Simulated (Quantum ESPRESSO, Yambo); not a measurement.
Related calculations, starting from PbS (Galena).

The database entry behind the starting cell differs from later determinations by our own check (about 0.1 % short), so it need not match the best structure at ambient conditions.

The structure is cubic, space group Fm-3m (No. 225). Conventional cell: a = 5.931 Å, b = 5.931 Å, c = 5.931 Å, α = 90.00°, β = 90.00°, γ = 90.00°. Pb has 6 S at 2.97 Å nearest. Nearest to S lie 6 Pb at 2.97 Å. Farther neighbours and most contacts between anions are not listed.

```
Pb S
1.0
     0.00000    2.96575    2.96575
     2.96575    0.00000    2.96575
     2.96575    2.96575    0.00000
Pb S
1 1
Direct
  0.00000 0.00000 0.00000
  0.50000 0.50000 0.50000
```

The cell and positions come from the Crystallography Open Database and are kept as given unless a step says otherwise. Spin-orbit coupling is left out unless a run names it.

G0W0 on PBE (4×4×4 mesh, Godby-Needs plasmon pole) with the screening cutoff raised and the other setting held. Program: Yambo 5.3.0.

```csv
run,1000 × cutoff^(−3/2) (eV^(−3/2)),G0W0 gap (eV)
"132 bands, screening to 442.2 eV",0.1075,0.609
"132 bands, screening to 353.7 eV",0.1503,0.608
"132 bands, screening to 285.7 eV",0.2071,0.608
"132 bands, screening to 88.4 eV",1.203,0.524
```

Fit the values against 1000 × cutoff^(−3/2) by a straight line and predict the withheld run, 132 bands, screening to 142.9 eV (1000 × cutoff^(−3/2) = 0.5854). How good is the prediction?

Least squares: the means are x = 0.417 and y = 0.587 eV; Σ(x − x̄)(y − ȳ) = -0.06682 and Σ(x − x̄)² = 0.829, so the slope is -0.0806.

G0W0: 0.621 −0.0806 x eV, with an r.m.s. residual of 0.002 eV. It predicts 0.574 eV; the run gave 0.577 eV, a miss of +0.003 eV, 3 % of the range of the series. The prediction is good.

An intercept here is a limit in this one setting alone. Bands and cutoff are coupled, so one setting never gives the basis limit.

Limits: not at the basis limit; model gap, bands may invert with spin-orbit coupling; no spin-orbit coupling; coarse k mesh.

Wall times in the study that this comes from, which may hold more runs than are used here (PBE, PbS, 2 atoms, cutoff 76 Ry), all on 4 MPI ranks of Arm Neoverse V1, shared host:

| program | run | k-mesh | bands | wall time |
| --- | --- | --- | --- | --- |
| Quantum ESPRESSO's pw.x | SCF | 6×6×6 | – | 7.1 s |
| Quantum ESPRESSO's pw.x | states at fixed density | 4×4×4 | 482 | 75 s |

Each time is that of one step. Some steps read the files of earlier runs, which need not all be listed here.

[Paths, hosts, dates, memory and timing lines, banners, echoed tables and standing remarks are left out of the program output.]

[Logs are printed without paths, hosts, clocks, repeated set-up lines and the standing remarks that a program may print on its own settings, such as how far it seeks lower states.]

[Runs of the session that timed out or met a known fault of the program may be left out.]

[Hosts, paths, dates, database ids (printed as entryN), source tags and the programs' standing remarks are cut or masked in the printed files.]

[This study's Quantum ESPRESSO runs used version 7.5.]
